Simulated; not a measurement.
# Calculated records

```xyz
2
Lattice="2.773 0.000 0.000 -1.386 2.401 0.000 0.000 0.000 4.489" Properties=species:S:1:pos:R:3 pbc="T T T" subject="Electron–phonon scattering in Re (P6_3/mmc)" method="DFT PBE, scalar-relativistic, plane waves, PAW" program="unnamed code" settings_of_one_run="cutoff 420 eV, 18×18×9 k-mesh, Methfessel-Paxton occupations, smearing width 0.2 eV, 24×24×12 scattering mesh, 6×6×3 q-mesh" cost="8 runs, 31 min in all on 4 threads of Intel Xeon Platinum 8488C (Sapphire Rapids), shared host (the runs of this entry)" notes="No spin–orbit coupling, which matters for Re. By the run’s own test, which takes the component that moves most, the resistivity at 300 K moves by 6 % between its two finest scattering meshes, so it is not converged. In the run quoted no mode is imaginary at the wavevectors of the 6×6×3 mesh; wavevectors off that mesh are interpolated. Only scattering by harmonic phonons counts; impurities, grain boundaries and thermal expansion are left out." run="PBE, q 6×6×3, k 18×18×9, scattering 24×24×12" coupling_constant_lambda="0.719" log_mean_phonon_energy_omega_log="14.4 meV" states_at_the_fermi_level="0.753 states/eV/spin/cell" resistivity_at_300_k="15.8, 15.8, 11.2 μΩ cm (xx, yy, zz)" drude_plasma_energy="6.90, 6.90, 8.59 eV (xx, yy, zz)" resistivity_times_mean_free_path="7.07, 7.07, 4.63 × 10⁻¹⁶ Ω m² (xx, yy, zz)" hall_coefficient_at_300_k="20, 20, 24 (field along x, y, z) × 10⁻¹¹ m³/C" change_between_its_two_finest_scattering_meshes="λ 2 %, resistivity at 300 K 6 %" time_of_that_run="24 min"
Re    0.000    1.601    1.122
Re    1.386    0.800    3.367
```

[Logs are printed without paths, hosts, clocks, repeated set-up lines and the standing remarks that a program may print on its own settings, such as how far it seeks lower states.]

[Hosts, paths, dates, database ids (printed as entryN), source tags and the programs' standing remarks are cut or masked in the printed files.]
